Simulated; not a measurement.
**Phonons of Be2B (Fm-3m) against volume**

Aim: how the phonons of Be2B (Fm-3m) shift with volume, and the thermal expansion that follows.

Calculated with an electronic-structure code; DFT PBEsol, scalar-relativistic, plane waves, PAW; PAW set soft_1.

## Step 1: Starting point

Symmetry: Fm-3m, No. 225, cubic system. Conventional cell: a = 4.553 Å, b = 4.553 Å, c = 4.553 Å, α = 90.00°, β = 90.00°, γ = 90.00°. Nearest to Be lie 4 B at 1.97 Å. Nearest to B lie 8 Be at 1.97 Å. Farther neighbours are not listed.

## Step 2: Phonons on a q mesh

The cell comes from relaxations at this level that are not shown. Stability and thermal properties need the whole zone. Linear response on a 4×4×4 q mesh gives force constants as far as a supercell of that size would.

File input.yaml:

```yaml
crystal:
  lattice:
    - [0.0, 2.2763530327, 2.2763530327]
    - [2.2763530327, 0.0, 2.2763530327]
    - [2.2763530327, 2.2763530327, 0.0]
  atoms:
    - { symbol: Be, position: [0.25, 0.25, 0.25] }
    - { symbol: Be, position: [0.75, 0.75, 0.75] }
    - { symbol: B, position: [0.0, 0.0, 0.0] }
kpoints:
  mp_grid: { grid: [16, 16, 16] }
hamiltonian:
  xc: pbesol
  pseudopotentials: { kind: paw, paw: { folder: soft_1 }, xc_functional: pbe }
scf:
  occupations: { method: methfessel_paxton, width: 0.2 }
output:
  eigenvalues: true
phonons:
  method: dfpt
  qmesh: [4, 4, 4]
  temperatures: { t_max: 1000, t_step: 50 }
  qpath:
    path:
      - [[0.0, 0.0, 0.0], [0.5, 0.0, 0.5], [0.625, 0.25, 0.625]]
      - [[0.375, 0.375, 0.75], [0.0, 0.0, 0.0], [0.5, 0.5, 0.5], [0.5, 0.25, 0.75], [0.5, 0.0, 0.5]]
    npoints: 10
```

Launch:

```
$ dft run input.yaml --threads 4 --pin off --max-ram 10240MiB --backend cpu --events-out ev --progress --plain --runs-dir out
```

Numbers of over 12 decimals in the logs are rounded to 6 here.

The log of the run:

```text
Engine: dft, aarch64-unknown-linux-gnu
Pseudopotentials: kind: paw
Pseudopotential: Be, paw, valence charge 2, recommended cutoff 420 eV (normal), soft_1/Be.paw
Pseudopotential: B, paw, valence charge 3, recommended cutoff 420 eV (normal), soft_1/B.paw
Functional definition: PBEsol
  exchange = pbesol_x
  correlation = pbesol_c
Crystal: 3 atoms, lattice volume = 23.591 Å³
Basis set: ecut = 420 eV, 459 PW (Γ), exchange–correlation on 48×48×48 points (8 copies of the dense FFT grid, shifted against one another)
Bands: 8, of which v1, the nominal top of the filled ones, is band 4 counted from 1 (3 counted from 0)
Symmetry: 48 space group operations
k-points: 145 of 4096
Non-local potential: Be, projectors of the file, l = 0: 2, l = 1: 2, l = 2: 1
Non-local potential: B, projectors of the file, l = 0: 2, l = 1: 2, l = 2: 1
PAW form: soft (Blöchl's): semilocal exchange-correlation on the pseudo side does not see the compensation charge
PAW frozen core: Be, regenerated for the run's functional, and the local potential with it (the file was generated under x = pbe(κ = 0.804, μ = 0.219515), c = pbe(β = 0.066725))
PAW frozen core: B, regenerated for the run's functional, and the local potential with it (the file was generated under x = pbe(κ = 0.804, μ = 0.219515), c = pbe(β = 0.066725))
PAW one-centre angular grid: Be, 110 points (default); XC on 64 Gauss nodes
PAW one-centre angular grid: B, 110 points (default); XC on 64 Gauss nodes
Initial density: superposition of atomic densities (chi_scale 0.1, normalization cell, long waves kept (reshape's long-wave potential 0.00 eV rms))
Initial wavefunctions: pseudopotential atomic-orbital guess
Functional: x = pbesol(κ = 0.804, μ = 0.123457), c = pbesol(β = 0.046)
SCF iter   1: F=—  HF=-333.511160 eV  |F-HF|=—  |Δ(HF+E_count)|=         —  Δρ=4.83e-2  dr2=8.17e-1  ethr=3.10e-3  ⟨swp⟩=5.2  Hψ=8098  notcnv=0
preconditioner: auto → none  [metal: Δε(μ)=0.026 eV  Ē_g=12.145 eV  σ=0.200 eV  W_gap=0.11  n_scr=0 (ndim 8)  ℏωp=20.2 eV  f_vac=0.000  D(μ)=0.84/eV (n_scr^D=8)]
SCF iter   2: F=—  HF=-333.224948 eV  |F-HF|=—  |Δ(HF+E_count)|=   2.86e-1  S|Δr|=    0.00e0  Δρ=1.29e-2  dr2=3.88e-2  ethr=3.10e-3  ⟨swp⟩=2.8  Hψ=3349  notcnv=0  defer=26
SCF iter   3: F=—  HF=-333.216558 eV  |F-HF|=—  |Δ(HF+E_count)|=   8.39e-3  S|Δr|=    0.00e0  Δρ=4.45e-3  dr2=4.38e-3  ethr=5.54e-4  ⟨swp⟩=1.0  Hψ=1134  notcnv=0  defer=26
SCF iter   4: F=—  HF=-333.216149 eV  |F-HF|=—  |Δ(HF+E_count)|=   4.09e-4  S|Δr|=    0.00e0  Δρ=1.95e-4  dr2=3.65e-6  ethr=6.26e-5  ⟨swp⟩=1.0  Hψ=1134  notcnv=0  defer=26
SCF iter   5: F=—  HF=-333.216153 eV  |F-HF|=—  |Δ(HF+E_count)|=   4.27e-6  S|Δr|=    0.00e0  Δρ=2.73e-5  dr2=9.62e-8  ethr=5.21e-8  ⟨swp⟩=2.1  Hψ=1604  notcnv=0  defer=26
SCF iter   6: F=—  HF=-333.216153 eV  |F-HF|=—  |Δ(HF+E_count)|=   2.82e-7  S|Δr|=    0.00e0  Δρ=1.23e-6  dr2=2.53e-10  ethr=1.37e-9  ⟨swp⟩=1.2  Hψ=1194  notcnv=0  defer=26
SCF iter   7: F=-333.216153 eV  HF=-333.216153 eV  |F-HF|=2.27e-13  |Δ(HF+E_count)|=  1.05e-10  S|Δr|=    0.00e0  Δρ=7.77e-8  dr2=7.24e-13  ethr=1.00e-12  ⟨swp⟩=6.1  Hψ=4211  notcnv=0
SCF 1 converged in 7 iterations: F = -333.216153 eV  dr2 = 7.24e-13
  greatest PAW one-centre occupation: 0.532 electrons in one spin orbital (limit 2), on the B atom at site 2 (counted from 0), in its partial waves of l = 0
phonons: the bands overlap, so this run is a metal and interpolates without the dipole-dipole term. If the crystal is really an insulator or semiconductor, its LO-TO splitting is missing
NSCF: frozen V_eff on 145 k-points
NSCF: frozen V_eff on 349 k-points
DFPT response loops at q = (0, 0, 0) (fractional): preconditioner auto → Kerker (q_TF=auto, 2.228 Å⁻¹) (partly filled bands, converged f_vac=0.000); β = 1.00, the filter's whole step (`scf.mixing.beta` (0.50) is not read by the response loops under this deck's `scf.mixing.preconditioner`; to damp them name `kerker` or `kerker_dos`, under which they read `scf.mixing.beta`, and type it under 1.00, their step now; both keys bind the ground state too); Broyden in place of MSR1
NSCF: frozen V_eff on 4352 k-points
DFPT response loops at q = (0, 0, 0.25) (fractional): mixed as the last ones told, above
NSCF: frozen V_eff on 2196 k-points
DFPT response loops at q = (0, 0, -0.5) (fractional): mixed as the last ones told, above
NSCF: frozen V_eff on 2320 k-points
DFPT response loops at q = (0, 0.25, 0.25) (fractional): mixed as the last ones told, above
NSCF: frozen V_eff on 8192 k-points
DFPT response loops at q = (0, 0.25, -0.5) (fractional): mixed as the last ones told, above
NSCF: frozen V_eff on 4352 k-points
DFPT response loops at q = (0, 0.25, -0.25) (fractional): mixed as the last ones told, above
NSCF: frozen V_eff on 1242 k-points
DFPT response loops at q = (0, -0.5, -0.5) (fractional): mixed as the last ones told, above
NSCF: frozen V_eff on 2320 k-points
DFPT response loops at q = (0.25, -0.5, -0.25) (fractional): mixed as the last ones told, above
SCF converged after 7 iterations
Stability not checked: this state was not tested for a lower state beside it, because cold or Methfessel-Paxton smearing, or corrected tetrahedra, fill the levels in a way that the test cannot read (fill_not_monotonic; see scf.lower_state_search)
Free energy (F): -333.216153 eV
Harris-Foulkes:  -333.216153 eV  (|F-HF|=2.27e-13)
Internal energy: -333.215738 eV  (E = F + TS)
E sigma→0 (E₀):  -333.216049 eV
Entropy (-TS):   -0.000416 eV (-0.139 meV/atom)
Fermi energy:    6.924932 eV
--- Per-component energies (eV) ---
  E_band       = 17.660719
  E_kinetic    = 91.005751
  E_local      = -19.300359  (includes V_loc(G=0)·N_el)
  E_nonlocal   = 16.379285
  E_hartree    = 7.480745
  E_xc         = -72.888771
  E_vxc        = -79.687610  (∫ρ·V_xc dr)
  E_paw        = -188.440834  (= ΣΔE_a)
  E_vpaw       = -5.697847  (= ΣTr[D̂ρ^β])
  E_aug_tail   = 0.000006  (compensation charges beyond the density's cutoff)
  E_ewald      = -167.485334
  E_core_change = 0.033774  (= ΣΔE_core)
  E_smearing   = -0.000416  (= −TS)
  E_closure    = -0.000000  (closes the sum)
  Σ components = -333.216153   (vs F -333.216153, Δ=0.00e0)
--- Band table (eV; the first three rows and the last of 145) ---
  k-point 0: bands = ["-4.4705", "9.7554", "9.7554", "9.7554", "11.4477", "11.4477", "11.4477", "17.8865"]
  k-point 1: bands = ["-4.4085", "8.8911", "9.5025", "9.5025", "11.7505", "11.7505", "12.1841", "17.8214"]
  k-point 2: bands = ["-4.2227", "7.4719", "9.0275", "9.0275", "12.3299", "12.3299", "13.2257", "17.7187"]
  k-point 144: bands = ["0.3711", "2.7467", "3.0234", "3.0234", "14.5086", "16.1877", "16.1877", "17.0082"]
--- Phonons (Γ-DFPT): 2 representative perturbations + reference (Σ response iterations 5) ---
  ASR residual: 2.232e-5 → 0.000e0 eV/Å²; symmetrization residual: 1.333e-7 eV/Å²
  ASR residual per site (eV/Å²): 3.73e-6 3.73e-6 2.23e-5
  Γ frequencies (cm⁻¹): 0.00 0.00 0.00 512.15 512.15 512.15 704.14 704.14 704.14
--- Phonons (arbitrary-q DFPT): 8 irreducible q on the 4×4×4 mesh ---
  q = [0.0000, 0.0000, 0.0000] (star 1, of the zone-centre solve; hermiticity 2.16e-8, symmetrization 1.57e-15): -0.00 -0.00 0.00 512.15 512.15 512.15 704.14 704.14 704.14
  q = [0.0000, 0.0000, 0.2500] (star 8, 2 solved perturbations on 2176 of 4096 k-point pairs; hermiticity 1.17e-8, symmetrization 1.05e-14): 220.59 220.59 360.12 486.52 493.87 493.87 642.35 705.41 705.41
  q = [0.0000, 0.0000, -0.5000] (star 4, 2 solved perturbations on 1098 of 4096 k-point pairs; hermiticity 4.86e-9, symmetrization 7.42e-15): 331.69 331.69 481.07 481.07 506.15 566.93 662.50 702.72 702.72
  q = [0.0000, 0.2500, 0.2500] (star 6, 4 solved perturbations in 3616 linear systems a pass and spin channel, the states on 1160 of 4096 k-point pairs; hermiticity 1.35e-8, symmetrization 7.84e-15): 285.89 285.89 385.34 469.91 503.01 503.01 668.48 690.57 690.57
  q = [0.0000, 0.2500, -0.5000] (star 24, 4 solved perturbations in 12544 linear systems a pass and spin channel, the states on 4096 of 4096 k-point pairs; hermiticity 1.17e-8, symmetrization 5.55e-15): 382.94 391.43 465.40 465.88 521.04 548.30 655.23 692.48 697.00
  q = [0.0000, 0.2500, -0.2500] (star 12, 4 solved perturbations in 6672 linear systems a pass and spin channel, the states on 2176 of 4096 k-point pairs; hermiticity 9.24e-9, symmetrization 7.86e-15): 329.47 363.91 455.09 488.17 496.54 501.24 654.56 660.35 714.72
  q = [0.0000, -0.5000, -0.5000] (star 3, 4 solved perturbations in 1940 linear systems a pass and spin channel, the states on 621 of 4096 k-point pairs; hermiticity 1.03e-8, symmetrization 6.94e-15): 419.42 419.42 481.27 481.27 482.86 514.29 652.09 686.90 686.90
  q = [0.2500, -0.5000, -0.2500] (star 6, 4 solved perturbations in 3498 linear systems a pass and spin channel, the states on 1160 of 4096 k-point pairs; hermiticity 8.09e-9, symmetrization 1.22e-14): 413.21 434.73 471.52 471.52 493.23 614.89 660.40 660.40 700.24
  sum rule: each row above includes the acoustic sum rule's correction from the zone centre's row sums; it moved no ω² by more than (0.75 cm⁻¹)²
  mesh force constants: q→R imaginary residual 2.04e-18; ASR residual 2.232e-5 → 0.000e0 eV/Å²; symmetrization residual 1.066e-14 eV/Å²
  interpolated dispersion: 62 rows × 9 modes
  density of states and harmonic sums: on the 24×24×24 q-mesh, interpolated from the force constants of a 4×4×4 supercell (no non-analytic term)
  largest difference from the sums on the solved wave vectors: F 8.36e-3 eV, S 1.24e-5 and C_V 4.02e-6 eV/K
  zero-point energy: 0.290682 eV/cell   skipped modes (ω ≤ 0): 3   left out of the sums: 2.41e-5 of the cell's modes: C_V's classical limit lies that fraction below 3 k_B per atom; for a crystal, a wire or a layer, F and S can be off by more, and a phonons.interpolated_qmesh denser along its periods is the remedy for the sampling
```

Wall time 3.5 min (4 threads of Arm Neoverse N1, shared host); peak memory 2 GiB.

Reading the cycles: dr2 is the Hartree energy of the density residual (eV), the measure of convergence; HF is the Harris–Foulkes estimate of the energy, which meets the free energy F at convergence.

Numbers from this step:

```
volume per atom                                         : 7.864 Å³
gap on the k-mesh                                       : 0 eV
sum-rule residual before enforcement                    : 2.23e-5 eV/Å²
lowest frequency on the path                            : 0 cm⁻¹
point group                                             : m-3m
highest frequency on the path or at a solved wavevector : 720.7 cm⁻¹
mean frequency                                          : 521 cm⁻¹
Debye temperature (second moment)                       : 1000 K
logarithmic mean frequency                              : 500.6 cm⁻¹
highest optical mode at the zone centre (no LO-TO term) : 704.1 cm⁻¹
lowest optical zone-centre mode                         : 512.1 cm⁻¹
lowest mode on the q mesh (acoustic modes at Γ apart)   : 220.6 cm⁻¹
zero-point energy per atom                              : 96.89 meV
heat capacity at 300 K                                  : 15.21 J/(mol atoms K)
vibrational entropy at 300 K                            : 8.883 J/(mol atoms K)
```

Frequencies (cm⁻¹) solved at each irreducible wavevector; negative means imaginary. Frequencies by wavevector, by row:

| q in reciprocal lattice units | star | mode 1 | mode 2 | mode 3 | mode 4 | mode 5 | mode 6 | mode 7 | mode 8 | mode 9 |
| --- | --- | --- | --- | --- | --- | --- | --- | --- | --- | --- |
| 0 0 0 | 1 | 0 | 0 | 0 | 512.1 | 512.1 | 512.1 | 704.1 | 704.1 | 704.1 |
| 0 0 0.25 | 8 | 220.6 | 220.6 | 360.1 | 486.5 | 493.9 | 493.9 | 642.4 | 705.4 | 705.4 |
| 0 0 -0.5 | 4 | 331.7 | 331.7 | 481.1 | 481.1 | 506.1 | 566.9 | 662.5 | 702.7 | 702.7 |
| 0 0.25 0.25 | 6 | 285.9 | 285.9 | 385.3 | 469.9 | 503 | 503 | 668.5 | 690.6 | 690.6 |
| 0 0.25 -0.5 | 24 | 382.9 | 391.4 | 465.4 | 465.9 | 521 | 548.3 | 655.2 | 692.5 | 697 |
| 0 0.25 -0.25 | 12 | 329.5 | 363.9 | 455.1 | 488.2 | 496.5 | 501.2 | 654.6 | 660.4 | 714.7 |
| 0 -0.5 -0.5 | 3 | 419.4 | 419.4 | 481.3 | 481.3 | 482.9 | 514.3 | 652.1 | 686.9 | 686.9 |
| 0.25 -0.5 -0.25 | 6 | 413.2 | 434.7 | 471.5 | 471.5 | 493.2 | 614.9 | 660.4 | 660.4 | 700.2 |

Symmetry leaves 8 wavevectors to solve. The lowest mode among them, the acoustic zeros apart, lies at q = (0, 0, 0.25) and is real, 221 cm⁻¹.

## Step 3: Relaxing at another volume, volume ratio 0.97

The volume is scaled by 0.97 and held; symmetry leaves nothing to relax, so this is a single point. The modes can then be followed against volume.

input.yaml, the sections that differ from step 2:

```yaml
crystal:
  lattice:
    - [0.0, 2.2533579955, 2.2533579955]
    - [2.2533579955, 0.0, 2.2533579955]
    - [2.2533579955, 2.2533579955, 0.0]
  atoms:
    - { symbol: Be, position: [0.25, 0.25, 0.25] }
    - { symbol: Be, position: [0.75, 0.75, 0.75] }
    - { symbol: B, position: [0.0, 0.0, 0.0] }
output:
  forces: true
  stress: true
  eigenvalues: true
# kpoints, hamiltonian, scf: as in step 2
# phonons: removed
```

The log of the run:

```text
[...]
Crystal: 3 atoms, lattice volume = 22.883 Å³
Basis set: ecut = 420 eV, 459 PW (Γ), exchange–correlation on 48×48×48 points (8 copies of the dense FFT grid, shifted against one another)
Bands: 8, of which v1, the nominal top of the filled ones, is band 4 counted from 1 (3 counted from 0)
Symmetry: 48 space group operations
[...]
k-points: 145 of 4096
[...]
Internal energy: -333.205477 eV  (E = F + TS)
E sigma→0 (E₀):  -333.205816 eV
Entropy (-TS):   -0.000452 eV (-0.151 meV/atom)
Fermi energy:    7.203711 eV
[...]
--- Stress (GPa, compression-positive) ---
        4.740865       0.000000       0.000000
        0.000000       4.740865      -0.000000
       -0.000000       0.000000       4.740865
  P = ⅓ Tr σ = 4.7409 GPa (47.409 kbar)
--- Band table (eV; the first three rows and the last of 145) ---
[...]
[key lines of the parts left out:]
SCF converged after 6 iterations
Free energy (F): -333.205929 eV
```

Elapsed: 1 s, on 4 threads; peak memory 0.3 GiB; 3.3 s of CPU time.

This step gave:

```yaml
pressure: 4.741 GPa
volume_per_atom: 7.628 Å³
```

The run ends at a pressure of 4.74 GPa.

## Step 4: Phonons at the other volume, volume ratio 0.97

The phonons are repeated at this volume on the same k and q meshes.

input.yaml: that of step 3 with these lines changed.

```diff
@@ -17,4 +17,11 @@
 output:
-  forces: true
-  stress: true
   eigenvalues: true
+phonons:
+  method: dfpt
+  qmesh: [4, 4, 4]
+  temperatures: { t_max: 1000, t_step: 50 }
+  qpath:
+    path:
+      - [[0.0, 0.0, 0.0], [0.5, 0.0, 0.5], [0.625, 0.25, 0.625]]
+      - [[0.375, 0.375, 0.75], [0.0, 0.0, 0.0], [0.5, 0.5, 0.5], [0.5, 0.25, 0.75], [0.5, 0.0, 0.5]]
+    npoints: 10
```

The log of the run:

```text
[...]
Crystal: 3 atoms, lattice volume = 22.883 Å³
Basis set: ecut = 420 eV, 459 PW (Γ), exchange–correlation on 48×48×48 points (8 copies of the dense FFT grid, shifted against one another)
Bands: 8, of which v1, the nominal top of the filled ones, is band 4 counted from 1 (3 counted from 0)
Symmetry: 48 space group operations
k-points: 145 of 4096
[...]
SCF iter   1: F=—  HF=-333.517030 eV  |F-HF|=—  |Δ(HF+E_count)|=         —  Δρ=5.05e-2  dr2=8.52e-1  ethr=3.10e-3  ⟨swp⟩=5.2  Hψ=8106  notcnv=0
[...]
SCF iter   7: F=-333.205929 eV  HF=-333.205929 eV  |F-HF|=5.68e-14  |Δ(HF+E_count)|=  1.27e-10  S|Δr|=    0.00e0  Δρ=8.00e-8  dr2=9.55e-13  ethr=1.00e-12  ⟨swp⟩=6.1  Hψ=4188  notcnv=0
SCF 1 converged in 7 iterations: F = -333.205929 eV  dr2 = 9.55e-13
[...]
NSCF: frozen V_eff on 145 k-points
[...]
SCF converged after 7 iterations
[...]
Free energy (F): -333.205929 eV
[...]
Internal energy: -333.205477 eV  (E = F + TS)
E sigma→0 (E₀):  -333.205816 eV
Entropy (-TS):   -0.000452 eV (-0.151 meV/atom)
Fermi energy:    7.203705 eV
[...]
--- Band table (eV; the first three rows and the last of 145) ---
[...]
ASR residual: 1.807e-5 → 0.000e0 eV/Å²; symmetrization residual: 1.043e-7 eV/Å²
  ASR residual per site (eV/Å²): 2.46e-6 2.46e-6 1.81e-5
  Γ frequencies (cm⁻¹): 0.00 0.00 0.00 538.34 538.34 538.34 733.76 733.76 733.76
--- Phonons (arbitrary-q DFPT): 8 irreducible q on the 4×4×4 mesh ---
[...]
interpolated dispersion: 62 rows × 9 modes
[...]
```

Wall time 3.4 min (4 threads); peak memory 2 GiB; 13 min of CPU time.

This step gave:

| Property | Result |
| --- | --- |
| sum-rule residual before enforcement | 1.81e-5 eV/Å² |
| highest frequency on the path or at a solved wavevector | 751.4 cm⁻¹ |
| mean frequency | 540.6 cm⁻¹ |
| Debye temperature (second moment) | 1039 K |
| logarithmic mean frequency | 518.4 cm⁻¹ |
| highest optical mode at the zone centre (no LO-TO term) | 733.8 cm⁻¹ |
| lowest optical zone-centre mode | 538.3 cm⁻¹ |
| lowest mode on the q mesh (acoustic modes at Γ apart) | 224.2 cm⁻¹ |
| zero-point energy per atom | 100.5 meV |
| heat capacity at 300 K | 14.71 J/(mol atoms K) |
| vibrational entropy at 300 K | 8.388 J/(mol atoms K) |

Frequencies (cm⁻¹) solved at each irreducible wavevector; negative means imaginary. Frequencies by wavevector, by row:

| q in reciprocal lattice units | star | mode 1 | mode 2 | mode 3 | mode 4 | mode 5 | mode 6 | mode 7 | mode 8 | mode 9 |
| --- | --- | --- | --- | --- | --- | --- | --- | --- | --- | --- |
| 0 0 0 | 1 | 0 | 0 | 0 | 538.3 | 538.3 | 538.3 | 733.8 | 733.8 | 733.8 |
| 0 0 0.25 | 8 | 224.2 | 224.2 | 370.8 | 506.5 | 518.2 | 518.2 | 671 | 735.7 | 735.7 |
| 0 0 -0.5 | 4 | 338.1 | 338.1 | 503.8 | 503.8 | 524.8 | 581.4 | 687.1 | 733.9 | 733.9 |
| 0 0.25 0.25 | 6 | 292 | 292 | 397.4 | 489.9 | 524.3 | 524.3 | 695.2 | 722 | 722 |
| 0 0.25 -0.5 | 24 | 392.4 | 398.9 | 482.7 | 484 | 535.5 | 568.7 | 680.4 | 724.1 | 729 |
| 0 0.25 -0.25 | 12 | 334.4 | 371.3 | 478.4 | 501.1 | 512.8 | 522 | 684.5 | 689.8 | 746 |
| 0 -0.5 -0.5 | 3 | 438.1 | 438.1 | 489.9 | 489.9 | 499 | 537.7 | 671.5 | 720.1 | 720.1 |
| 0.25 -0.5 -0.25 | 6 | 430.8 | 440.2 | 482.6 | 482.6 | 509.9 | 638.1 | 688.7 | 688.7 | 733.3 |

The highest optical mode at the zone centre (no LO-TO term) is 733.8 cm⁻¹, +29.6 cm⁻¹ against the base run.

## Step 5: Relaxing at another volume, volume ratio 1.03

The volume is scaled by 1.03 and held; symmetry leaves nothing to relax, so this is a single point. The modes can then be followed against volume.

input.yaml, the sections that differ from step 4:

```yaml
crystal:
  lattice:
    - [0.0, 2.2988926473, 2.2988926473]
    - [2.2988926473, 0.0, 2.2988926473]
    - [2.2988926473, 2.2988926473, 0.0]
  atoms:
    - { symbol: Be, position: [0.25, 0.25, 0.25] }
    - { symbol: Be, position: [0.75, 0.75, 0.75] }
    - { symbol: B, position: [0.0, 0.0, 0.0] }
output:
  forces: true
  stress: true
  eigenvalues: true
# kpoints, hamiltonian, scf: as in step 4
# phonons: removed
```

The log of the run:

```text
[...]
Crystal: 3 atoms, lattice volume = 24.299 Å³
Basis set: ecut = 420 eV, 531 PW (Γ), exchange–correlation on 48×48×48 points (8 copies of the dense FFT grid, shifted against one another)
Bands: 8, of which v1, the nominal top of the filled ones, is band 4 counted from 1 (3 counted from 0)
Symmetry: 48 space group operations
[...]
k-points: 145 of 4096
[...]
Internal energy: -333.206345 eV  (E = F + TS)
E sigma→0 (E₀):  -333.206640 eV
Entropy (-TS):   -0.000394 eV (-0.131 meV/atom)
Fermi energy:    6.660529 eV
[...]
--- Stress (GPa, compression-positive) ---
       -4.166813       0.000000       0.000000
       -0.000000      -4.166813       0.000000
       -0.000000       0.000000      -4.166813
  P = ⅓ Tr σ = -4.1668 GPa (-41.668 kbar)
--- Band table (eV; the first three rows and the last of 145) ---
[...]
[key lines of the parts left out:]
SCF converged after 6 iterations
Free energy (F): -333.206739 eV
```

It took 1.1 s on 4 threads; peak memory 0.31 GiB.

This step gave:

```
pressure        : -4.167 GPa
volume per atom : 8.100 Å³
```

The run ends at a pressure of -4.17 GPa.

(Continued in part 2 of 2.)

[Logs are printed without paths, hosts, clocks, repeated set-up lines and the standing remarks that a program may print on its own settings, such as how far it seeks lower states.]

[Hosts, paths, dates, database ids (printed as entryN), source tags and the programs' standing remarks are cut or masked in the printed files.]
